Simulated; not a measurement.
# CaMgBr4 (model structure): convergence and level of theory in optics, part 2 of 2

How far do the settings move the optical read-outs of CaMgBr4 (model structure)? The structure is a model built here, which may or may not match a known phase. It was built so: 1 of the 2 Ca atoms of the cell replaced by Mg in the Pnnm structure of CaBr2.

DFT, PBE, plane-wave PAW, default files, scalar-relativistic, independent-particle optical response without local fields.

So far, electronic dielectric constant ε∞, mean over x, y and z (by symmetry where fewer were run): step 3 (spectrum) 3.70.

## Step 7: Sum at the mesh points, shifted, 4×4×6

Without k·p interpolation the sum runs over the mesh points alone, as most programs do it; it is cheaper and noisier.

This step: DFT, PBE, plane-wave PAW, default files, scalar-relativistic, independent-particle optical response without local fields.

Contents of input.yaml:

```yaml
crystal:
  lattice:
    - [6.4983153679, 0.0143872806, 0.0]
    - [0.0150144297, 6.7945055753, 0.0]
    - [0.0, 0.0, 4.1418913402]
  atoms:
    - { symbol: Br, position: [0.2423716921, 0.8204793598, 0.5] }
    - { symbol: Br, position: [0.7576283079, 0.1795206402, 0.5] }
    - { symbol: Br, position: [0.7163591357, 0.6580334204, 0.0] }
    - { symbol: Br, position: [0.2836408643, 0.3419665796, 0.0] }
    - { symbol: Ca, position: [0.0, 0.0, 0.0] }
    - { symbol: Mg, position: [0.5, 0.5, 0.5] }
kpoints:
  mp_grid: { grid: [4, 4, 6] }
scf:
  occupations: { method: fixed }
hamiltonian:
  xc: pbe
  pseudopotentials: { kind: paw }
output:
  optics:
    e_range: [0, 20]
    de: 0.05
    sigma: 0.1
    nscf_kmesh: { grid: [4, 4, 6], shift: [0.5, 0.5, 0.5] }
    kdotp_interpolation: "off"
    bands: auto
```

Command:

```console
$ dft run input.yaml --threads 2 --pin off --max-ram 5120MiB --backend cpu --events-out ev --progress --plain --runs-dir out
```

Numbers of over 12 decimals in the logs are rounded to 6 here.

The log of the run:

```text
[...]
Crystal: 6 atoms, lattice volume = 182.875 Å³
Basis set: ecut = 420 eV, 3567 PW (Γ)
Bands: 30, of which v1, the nominal top of the filled ones, is band 24 counted from 1 (23 counted from 0)
[...]
k-points: 40 of 96
[...]
SCF 1 converged in 9 iterations: F = -14883.778220 eV  dr2 = 2.69e-12
[...]
SCF converged after 9 iterations
Free energy (F): -14883.778220 eV
[...]
Fermi energy:    2.272241 eV
[...]
(head of the table of spectra)
# eps_inf(xx yy zz) = 3.673756 3.665770 3.747978
# eps_inf_bands = all
# eps_inf_summed_bands(xx yy zz) = 3.665319 3.657310 3.739758
# eps_inf_completed(xx yy zz) = 3.673756 3.665770 3.747978
# k_sum = mesh_points (output.optics.kdotp_interpolation: off)
# eps_inf_relative_error = 0.0078
# f_sum_n_eff(xx yy zz) = 37.630031 37.632423 37.665635 of n_electrons = 48.000000
# f_sum_n_eff_momentum_only(xx yy zz) = 36.619504 36.616045 36.581316
# n_bands = 117
# n_bands_set_by = photon_energy
# valid_up_to_ev = 33.221845
# evaluated_top_ev = 109.850000
# all_electron_strengths = true
# band_completion = completed
# lanczos_steps = 7
# wanted_up_to_ev = 27.850000
```

Elapsed: 39 s, on 2 threads of Intel Xeon Platinum 8259CL at 2.50GHz (Skylake/Cascade Lake), shared host; peak memory 0.74 GiB; 73 s of CPU time.

Numbers from this step:

- electronic dielectric constant ε∞, mean over x, y and z (by symmetry where fewer were run): 3.696
- least direct gap on the mesh: 3.972 eV
- bands summed: 117
- spectra valid up to: 33.22 eV
- electrons in the f-sum: 37.63

The sum runs over mesh points 0.25 Å⁻¹ apart with no interpolation, so peaks are partly noise of the mesh and static values carry its error.

The Im ε, E ∥ x has structure finer than the step of the table below, so its rows give means over 0.5 eV, whole bins alone (the curve runs from 0 to 20 eV). Peaks (eV: height): base run 5.85: 5.49, 6.85: 6.17, 9.65: 4.28; sum at the mesh points, shifted, 4×4×6 4.20: 1.39, 5.10: 2.78, 5.85: 5.67, 7.00: 6.12, 7.65: 5.82, 8.75: 4.20, 9.65: 4.73.

The runs together, line E ∥ x. Table of Im ε, E ∥ x by photon energy; means over each step:

| photon energy (eV) | base run | sum at the mesh points, shifted, 4×4×6 |
| --- | --- | --- |
| 3.0 | 0 | 0 |
| 3.5 | 0.0376 | 2.2e-5 |
| 4.0 | 0.455 | 0.629 |
| 4.5 | 0.738 | 0.614 |
| 5.0 | 1.61 | 1.63 |
| 5.5 | 2.85 | 2.67 |
| 6.0 | 4.38 | 4.60 |
| 6.5 | 4.51 | 4.47 |
| 7.0 | 5.54 | 5.53 |
| 7.5 | 5.29 | 5.30 |
| 8.0 | 4.40 | 4.32 |
| 8.5 | 3.14 | 3.19 |
| 9.0 | 3.41 | 3.44 |
| 9.5 | 4.04 | 3.91 |
| 10.0 | 3.86 | 3.93 |
| 10.5 | 3.67 | 3.72 |
| 11.0 | 3.05 | 2.94 |
| 11.5 | 2.74 | 2.88 |
| 12.0 | 2.22 | 2.13 |
| 12.5 | 1.73 | 1.76 |
| 13.0 | 1.34 | 1.31 |
| 13.5 | 1.35 | 1.37 |
| 14.0 | 1.12 | 1.11 |
| 14.5 | 0.916 | 0.896 |
| 15.0 | 0.879 | 0.874 |
| 15.5 | 0.822 | 0.863 |
| 16.0 | 0.800 | 0.830 |
| 16.5 | 0.711 | 0.670 |
| 17.0 | 0.644 | 0.596 |
| 17.5 | 0.602 | 0.669 |
| 18.0 | 0.553 | 0.524 |
| 18.5 | 0.485 | 0.497 |
| 19.0 | 0.437 | 0.428 |
| 19.5 | 0.398 | 0.409 |

ε∞ stays at 3.70 and the least direct gap goes from 3.58 to 3.97 eV, in 31 % of the base run's time.

## Step 8: Scissors of 1 eV

The gap is opened by hand; the transitions move up and the static response falls.

Changes to input.yaml since step 7:

```diff
@@ -24,4 +24,4 @@
     sigma: 0.1
-    nscf_kmesh: { grid: [4, 4, 6], shift: [0.5, 0.5, 0.5] }
-    kdotp_interpolation: "off"
+    scissors: 1.0
+    nscf_kmesh: { grid: [4, 4, 6] }
     bands: auto
```

The log of the run:

```text
[...]
Crystal: 6 atoms, lattice volume = 182.875 Å³
Basis set: ecut = 420 eV, 3567 PW (Γ)
Bands: 30, of which v1, the nominal top of the filled ones, is band 24 counted from 1 (23 counted from 0)
[...]
k-points: 40 of 96
[...]
SCF 1 converged in 9 iterations: F = -14883.778220 eV  dr2 = 2.69e-12
[...]
SCF converged after 9 iterations
Free energy (F): -14883.778220 eV
[...]
Fermi energy:    2.272241 eV
[...]
(head of the table of spectra)
# eps_inf(xx yy zz) = 3.377535 3.371372 3.446597
# eps_inf_bands = all
# eps_inf_summed_bands(xx yy zz) = 3.369245 3.363026 3.438441
# eps_inf_completed(xx yy zz) = 3.377535 3.371372 3.446597
# k_sum = mesh_cells
# eps2_relative_error = 0.0015
# eps_inf_relative_error = 0.0037
# f_sum_n_eff(xx yy zz) = 37.634030 37.631634 37.670959 of n_electrons = 48.000000
# f_sum_n_eff_momentum_only(xx yy zz) = 36.621473 36.615697 36.576649
# n_bands = 117
# n_bands_set_by = photon_energy
# valid_up_to_ev = 33.875878
# evaluated_top_ev = 111.900000
# all_electron_strengths = true
# band_completion = completed
# lanczos_steps = 7
# wanted_up_to_ev = 28.950000
# change_inside_cells = 0.0002 (estimated)
```

The job ended after 2.3 min (2 threads; peak memory 2 GiB; 4.6 min of CPU time).

Read-outs, printed or worked out from the files:

| Property | Result |
| --- | --- |
| electronic dielectric constant ε∞, mean over x, y and z (by symmetry where fewer were run) | 3.399 |
| absorption onset, first axis (α over 10⁴ cm⁻¹, or the direct gap if that lies higher) | 4.661 eV |
| main peak of Im epsilon, first axis | 7.846 eV |
| least direct gap on the mesh | 4.582 eV |
| spectra valid up to | 33.88 eV |

The Im ε, E ∥ x has structure finer than the step of the table below, so its rows give means over 1 eV, whole bins alone (the curve runs from 0 to 20 eV). Peaks (eV: height): base run 5.8: 5.49, 6.8: 6.17, 9.7: 4.28; scissors of 1 eV 6.8: 5.49, 7.8: 6.17, 10.7: 4.28.

The runs together, line E ∥ x. Im ε, E ∥ x against photon energy; means over each step:

| photon energy (eV) | base run | scissors of 1 eV |
| --- | --- | --- |
| 3 | 5.2e-5 | 0 |
| 4 | 0.415 | 5.2e-5 |
| 5 | 1.55 | 0.415 |
| 6 | 4.08 | 1.55 |
| 7 | 5.32 | 4.08 |
| 8 | 4.33 | 5.32 |
| 9 | 3.46 | 4.33 |
| 10 | 3.93 | 3.46 |
| 11 | 3.10 | 3.93 |
| 12 | 2.25 | 3.10 |
| 13 | 1.39 | 2.25 |
| 14 | 1.14 | 1.39 |
| 15 | 0.873 | 1.14 |
| 16 | 0.786 | 0.873 |
| 17 | 0.646 | 0.786 |
| 18 | 0.550 | 0.646 |
| 19 | 0.439 | 0.550 |

ε∞ goes from 3.70 to 3.40, the least direct gap goes from 3.58 to 4.58 eV, the onset goes from 3.68 to 4.66 eV and the main peak goes from 6.85 to 7.85 eV, at about the same cost.

## Step 9: The ladder

Times are for 2 threads of Intel Xeon Platinum 8259CL at 2.50GHz (Skylake/Cascade Lake), shared host. The series side by side:

| no. | run | electronic dielectric constant ε∞, mean over x, y and z (by symmetry where fewer were run) | least direct gap on the mesh (eV) | time | memory (GiB) |
| --- | --- | --- | --- | --- | --- |
| 1 | spectrum | 3.698 | 3.582 | 2 min | 2.0 |
| 2 | line shape, Methfessel-Paxton | 3.697 | 3.582 | 4.1 min | 2.0 |
| 3 | functional r2SCAN | 3.353 | 4.298 | 4.1 min | 2.5 |
| 4 | functional revpbe | 3.602 | 3.748 | 2.3 min | 2.0 |
| 5 | sum at the mesh points, shifted, 4×4×6 (k not converged) | 3.696 | 3.972 | 39 s | 0.74 |
| 6 | scissors of 1 eV | 3.399 | 4.582 | 2.3 min | 2.0 |

## Step 10: Results

| Property | Result |
| --- | --- |
| electronic dielectric constant ε∞, mean over x, y and z (by symmetry where fewer were run) (independent particles) | 3.70 |
| absorption onset, first axis (α over 10⁴ cm⁻¹, or the direct gap if that lies higher) | 3.68 eV |
| main peak of Im epsilon, first axis | 6.85 eV |
| photocurrent from vertical transitions in a film 500 nm thick on a perfect mirror (two passes), AM1.5G, no front reflection, all carriers collected | 0.213 mA/cm² |

In words: ε∞ moves most in “functional r2SCAN” (-9 %), “scissors of 1 eV” (-8 %) and “functional revpbe” (-3 %). It changes by under 1 % in “sum at the mesh points, shifted, 4×4×6” and “line shape, Methfessel-Paxton”. The absorption coefficient passes 10⁴ cm⁻¹ at 3.68 eV, in the ultraviolet, so the visible is passed. Across the runs of step 9 the electronic dielectric constant ε∞, mean over x, y and z (by symmetry where fewer were run) runs from 3.35 (functional r2SCAN) to 3.70 (spectrum), while the wall time spans a factor of 6.4. Excitons and phonon-assisted transitions are missing, and so are local fields; PBE gaps are as a rule too small, which pulls the onset down and ε∞ up. In the base run ε includes the program's bounded estimate of what the bands above those summed add.

[Logs are printed without paths, hosts, clocks, repeated set-up lines and the standing remarks that a program may print on its own settings, such as how far it seeks lower states.]

[Hosts, paths, dates, database ids (printed as entryN), source tags and the programs' standing remarks are cut or masked in the printed files.]
